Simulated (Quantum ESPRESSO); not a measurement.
# ErP: parallel and opposed starts

Does ErP prefer parallel or opposed moments, or none?

Main program and level: Quantum ESPRESSO 7.5; PBE with U = 6 eV on Er f (atomic projectors); plane waves with SSSP 1.3 efficiency PBE potentials, no spin-orbit coupling.

Most raw output is cut from this account.

## (1) Starting point

It takes space group Fm-3m (No. 225, cubic). Conventional cell: a = 5.602 Å, b = 5.602 Å, c = 5.602 Å, α = 90.00°, β = 90.00°, γ = 90.00°. Nearest to Er lie 6 P at 2.80 Å. P has 6 Er at 2.80 Å nearest. Farther neighbours are not listed.

The cell comes from Materials Project 2023-11-01, a database of computed structures, and need not be the stable phase.

## (2) Start 1: ferro +

The signs are those of the starting moments on the seeded atoms, the atoms that are given a moment.

Input file pw.in:

```
&CONTROL
  calculation = 'scf'
  prefix = 'pwscf'
  outdir = './tmp'
  pseudo_dir = './pseudo'
  disk_io = 'nowf'
/
&SYSTEM
  ibrav = 0
  nat = 2
  ntyp = 2
  ecutwfc = 50
  ecutrho = 400
  nbnd = 22
  occupations = 'smearing'
  smearing = 'fd'
  degauss = 0.00367493
  nspin = 2
  starting_magnetization(1) = 0.1364
  starting_magnetization(2) = 0
/
&ELECTRONS
  conv_thr = 4d-09
  electron_maxstep = 150
  mixing_beta = 0.3
/
ATOMIC_SPECIES
Er    167.2590 Er.paw.z_22.atompaw.wentzcovitch.v1.2.upf
P      30.9738 P.pbe-n-rrkjus_psl.1.0.0.UPF
CELL_PARAMETERS angstrom
   0.0000000000    2.8010299179    2.8010299179
   2.8010299179    0.0000000000    2.8010299179
   2.8010299179    2.8010299179    0.0000000000
ATOMIC_POSITIONS crystal
Er      0.0000000000    0.0000000000    0.0000000000
P       0.5000000000    0.5000000000    0.5000000000
K_POINTS automatic
8 8 8 0 0 0
HUBBARD {atomic}
U Er-4f 6.0000
```

Command:

```bash
OMP_NUM_THREADS=1 mpirun -n 2 pw.x -nk 2 -in pw.in > pw.out
```

The job ended after 99 s (2 MPI ranks of Arm Neoverse V2, shared host; peak memory 0.55 GiB; 3.3 min of CPU time).

Spin moment in the atom's sphere by atom:

```
atom  spin moment in the atom's sphere (μB)
 Er1                                   2.67
  P2                                   0.09
```

This step gave:

```yaml
smearing_term_ts: 0.1539 eV
magnetization: 2.839 μB
absolute_magnetization: 2.839 μB
final_state: ferromagnetic
```

Spin density in the ac plane of the conventional cell at fractional y = 0.000, with atoms of Er and P within 0.2 Å of it.

Ten even steps from '_' (0.0 e/Å³) to '@' (4.0 e/Å³), each cell a mean:
```
%%--________________________..**
::..__________________________..
________________________________
________________________________
________________________________
________________________________
____________..--++::____________
____________::%%@@++____________
____________..**%%--____________
______________..::..____________
________________________________
________________________________
________________________________
________________________________
++::________________________..--
@@++________________________::%%
```
Columns run along a (5.6 Å), rows up along c (5.6 Å), edges of the conventional cell, whose origin can differ from the input's. Atoms in or near the plane, at fractional coordinates: Er at (0.00, 0.00), Er at (0.50, 0.50), P at (0.50, 0.00), P at (0.00, 0.50).

Valence density in the ac plane of the conventional cell at fractional y = 0.000, with atoms of Er and P within 0.2 Å of it. It is the smooth field of the valence electrons, not physical close to the nuclei.

Values in e/Å³, 16 rows by 16 columns, each cell a mean:
```
17  9  2  0  0  0  1  0  1  1  1  0  0  1  5 14
 6  3  1  0  0  0  1  1  1  1  0  0  0  0  2  5
 1  1  0  0  0  0  0  0  1  0  0  0  0  0  0  1
 0  0  0  0  0  0  0  0  0  0  0  0  0  0  0  0
 0  0  0  0  0  0  0  0  0  0  0  0  0  0  0  0
 1  1  0  0  0  0  1  2  3  1  0  0  0  0  0  1
 1  1  1  0  0  1  3  9 11  6  1  0  0  0  1  1
 1  1  1  0  0  1  6 17 21 11  3  0  0  1  1  1
 1  1  1  0  0  1  5 14 17  9  2  0  0  0  1  0
 1  1  0  0  0  0  2  5  6  3  1  0  0  0  1  1
 1  0  0  0  0  0  0  1  1  1  0  0  0  0  0  0
 0  0  0  0  0  0  0  0  0  0  0  0  0  0  0  0
 0  0  0  0  0  0  0  0  0  0  0  0  0  0  0  0
 3  1  0  0  0  0  0  1  1  1  0  0  0  0  1  2
11  6  1  0  0  0  1  1  1  1  1  0  0  1  3  9
21 11  3  0  0  1  1  1  1  1  1  0  0  1  6 17
```
Columns run along a (5.6 Å), rows up along c (5.6 Å), edges of the conventional cell, whose origin can differ from the input's. Atoms in or near the plane, at fractional coordinates: Er at (0.00, 0.00), Er at (0.50, 0.50), P at (0.50, 0.00), P at (0.00, 0.50).

## (3) Start 2: antiferro q=(0,0,1/2) +−

This order needs a doubled cell of 4 atoms. The wavevector q is in fractions of the reciprocal vectors of the crystal's primitive cell, as the cells of these inputs are built from it; moments change sign between cells as cos(2π q·R).

Input file pw.in:

```
&CONTROL
  calculation = 'scf'
  prefix = 'pwscf'
  outdir = './tmp'
  pseudo_dir = './pseudo'
  disk_io = 'nowf'
/
&SYSTEM
  ibrav = 0
  nat = 4
  ntyp = 3
  ecutwfc = 50
  ecutrho = 400
  nbnd = 36
  occupations = 'smearing'
  smearing = 'fd'
  degauss = 0.00367493
  nspin = 2
  starting_magnetization(1) = 0.1364
  starting_magnetization(2) = -0.1364
  starting_magnetization(3) = 0
/
&ELECTRONS
  conv_thr = 8d-09
  electron_maxstep = 150
  mixing_beta = 0.3
/
ATOMIC_SPECIES
Er1   167.2590 Er.paw.z_22.atompaw.wentzcovitch.v1.2.upf
Er2   167.2590 Er.paw.z_22.atompaw.wentzcovitch.v1.2.upf
P      30.9738 P.pbe-n-rrkjus_psl.1.0.0.UPF
CELL_PARAMETERS angstrom
   0.0000000000    2.8010299179    2.8010299179
   2.8010299179    0.0000000000    2.8010299179
   5.6020598358    5.6020598358    0.0000000000
ATOMIC_POSITIONS crystal
Er1     0.0000000000    0.0000000000    0.0000000000
Er2     0.0000000000    0.0000000000    0.5000000000
P       0.5000000000    0.5000000000    0.2500000000
P       0.5000000000    0.5000000000    0.7500000000
K_POINTS automatic
8 8 4 0 0 0
HUBBARD {atomic}
U Er1-4f 6.0000
U Er2-4f 6.0000
```

Run time: 28 min. Hardware: 2 MPI ranks; peak memory 1.1 GiB.

Residual by cycle:

cycle, log10 residual and a bar from the least value:
```
        1        1.7 ##############################
       15        1.6 ##############################
       28        0.4 ####################
       42       -0.4 #############
       55       -1.2 ########
       69       -0.3 ##############
       82       -1.6 ####
       96       -1.9 #
      109       -2.1 
      123       -1.4 ######
      136       -1.3 #######
      150       -1.5 #####
```

After 150 cycles the residual stands at 0.029, against 0.017 at cycle 76 and a least value of 0.0075. The cap of 150 cycles in the input ended the loop.

## (4) Run 3, typed as antiferro q=(0,1/2,1/2) +−

This order needs a doubled cell of 4 atoms.

pw.in, as its differences from that of step 3:

```diff
@@ -33,11 +33,11 @@
    0.0000000000    2.8010299179    2.8010299179
-   2.8010299179    0.0000000000    2.8010299179
-   5.6020598358    5.6020598358    0.0000000000
+   5.6020598358    0.0000000000    5.6020598358
+   5.6020598358    2.8010299179    2.8010299179
 ATOMIC_POSITIONS crystal
 Er1     0.0000000000    0.0000000000    0.0000000000
-Er2     0.0000000000    0.0000000000    0.5000000000
-P       0.5000000000    0.5000000000    0.2500000000
-P       0.5000000000    0.5000000000    0.7500000000
+Er2     0.0000000000    0.5000000000    0.0000000000
+P       0.5000000000    0.0000000000    0.5000000000
+P       0.5000000000    0.5000000000    0.5000000000
 K_POINTS automatic
-8 8 4 0 0 0
+8 4 8 0 0 0
 HUBBARD {atomic}
```

It took 16 min on 2 MPI ranks; peak memory 1.2 GiB; 33 min of CPU time.

Spin moment in the atom's sphere by atom:

```
atom  spin moment in the atom's sphere (μB)
 Er1                                   2.60
 Er2                                  -3.01
  P3                                   0.02
  P4                                   0.04
```

This step gave:

```
smearing term TS       : 0.04501 eV
magnetization          : -0.321 μB
absolute magnetization : 5.755 μB
final state            : ferrimagnetic
```

## (5) Start 4: no spin polarisation

Input file pw.in:

```
&CONTROL
  calculation = 'scf'
  prefix = 'pwscf'
  outdir = './tmp'
  pseudo_dir = './pseudo'
  disk_io = 'nowf'
/
&SYSTEM
  ibrav = 0
  nat = 2
  ntyp = 2
  ecutwfc = 50
  ecutrho = 400
  nbnd = 20
  occupations = 'smearing'
  smearing = 'fd'
  degauss = 0.00367493
/
&ELECTRONS
  conv_thr = 4d-09
  electron_maxstep = 150
  mixing_beta = 0.3
/
ATOMIC_SPECIES
Er    167.2590 Er.paw.z_22.atompaw.wentzcovitch.v1.2.upf
P      30.9738 P.pbe-n-rrkjus_psl.1.0.0.UPF
CELL_PARAMETERS angstrom
   0.0000000000    2.8010299179    2.8010299179
   2.8010299179    0.0000000000    2.8010299179
   2.8010299179    2.8010299179    0.0000000000
ATOMIC_POSITIONS crystal
Er      0.0000000000    0.0000000000    0.0000000000
P       0.5000000000    0.5000000000    0.5000000000
K_POINTS automatic
8 8 8 0 0 0
HUBBARD {atomic}
U Er-4f 6.0000
```

Wall time 45 s (2 MPI ranks); peak memory 0.51 GiB; 89 s of CPU time.

Numbers from this step:

```
smearing term TS : 0.1254 eV
final state      : non-magnetic (no spin polarisation)
```

## (6) An input with a fault

As a test, an input with a fault in it is run.

pw.in, as its differences from that of step 5:

```diff
@@ -13,3 +13,3 @@
   ecutrho = 400
-  nbnd = 20
+  nbnd = 22
   occupations = 'smearing'
@@ -17,6 +17,9 @@
   degauss = 0.00367493
+  nspin = 2
+  starting_magnetization(1) = 0.1364
+  starting_magnetization(2) = 0
 /
 &ELECTRONS
-  conv_thr = 4d-09
-  electron_maxstep = 150
+  conv_thr = 2d-19
+  electron_maxstep = 50
   mixing_beta = 0.3
```

Run time: 2.7 min. Hardware: 2 MPI ranks; peak memory 0.55 GiB.

Residual by cycle:

cycle, log10 residual and a bar from the least value:
```
        1        1.5 ##############################
        5        0.5 ############################
       10        0.2 ############################
       14       -0.5 ##########################
       19       -1.8 ########################
       23       -4.2 ####################
       28       -6.6 ###############
       32       -9.0 ###########
       37      -10.4 ########
       41      -12.8 ####
       46      -13.8 ##
       50      -15.0
```

The run stopped without converging, so none of its numbers is a property of the system.

After 50 cycles the residual stands at 1.0e-15, still falling. The cap of 50 cycles in the input ended the loop.

The fault put into the input: a threshold that can't be met.

## (7) Energies of the orders

An order is kept where moments of 0.15 μB or more survive with the typed signs; meshes match where a doubled cell samples the same k points as the first cell.

Ferrimagnetic means that a moment over 0.15 μB on a transition or rare-earth metal, induced ones included, opposes the net moment. Orders:

```
                     start    final state  typed order kept  energy over the lowest (meV a seeded atom)  largest site moment (μB)  net moment (μB a cell of the first run)  mesh matched  CPU time (s)
                   ferro +  ferromagnetic               yes                                        3995                     2.675                                    2.839           yes         197.3
antiferro q=(0,1/2,1/2) +-  ferrimagnetic               yes                                           0                     3.012                                   0.1603           yes          1972
      no spin polarisation   non-magnetic                 -                                        6249                         0                                        0           yes         89.32
```

## (8) Fillings of the first corrected shells

```
                     start  type  spin                         occupation numbers
                   ferro +    Er    up  1.001 1.001 1.001 1.001 1.001 1.001 1.002
                   ferro +    Er  down  0.555 0.555 0.555 0.582 0.582 0.582 1.000
antiferro q=(0,1/2,1/2) +-   Er1    up  0.999 0.999 1.001 1.001 1.001 1.001 1.001
antiferro q=(0,1/2,1/2) +-   Er1  down  0.002 0.005 0.719 0.719 0.997 0.997 0.999
antiferro q=(0,1/2,1/2) +-   Er2    up  0.006 0.006 0.006 1.001 1.001 1.001 1.002
antiferro q=(0,1/2,1/2) +-   Er2  down  1.002 1.002 1.002 1.002 1.002 1.002 1.002
```

## (9) Outcome

```json
{"moments, largest by run": "2.67, 3.01, 0 μB", "spread of the energies of the runs with moments": "3995 meV a seeded atom"}
```

In words: Under a U these runs seem to end in unlike orbital states: the fillings of their corrected shells differ, or their energies lie too far apart for exchange alone. The differences are then no exchange energies, and the ranking says little of the magnetic order. Seeding all runs from one set of occupation matrices is the usual remedy. Open 4f shells have many stationary orbital fillings, so the state need not be the lowest, and spin-only moments miss the orbital part. Degenerate orbitals of a corrected shell are partly filled. Whether a state of lower symmetry lies under this one was not tested; under a U it often does.

[Logs and program files are shortened in this print: banners, set-up blocks, solver, clock and traceback lines can be left out without a mark of their own.]

[Logs are printed without paths, hosts, clocks, repeated set-up lines and the standing remarks that a program may print on its own settings, such as how far it seeks lower states.]

[Hosts, paths, dates, database ids (printed as entryN), source tags and the programs' standing remarks are cut or masked in the printed files.]

[Where a cell is said to come from a database of computed structures, the database is the Materials Project.]
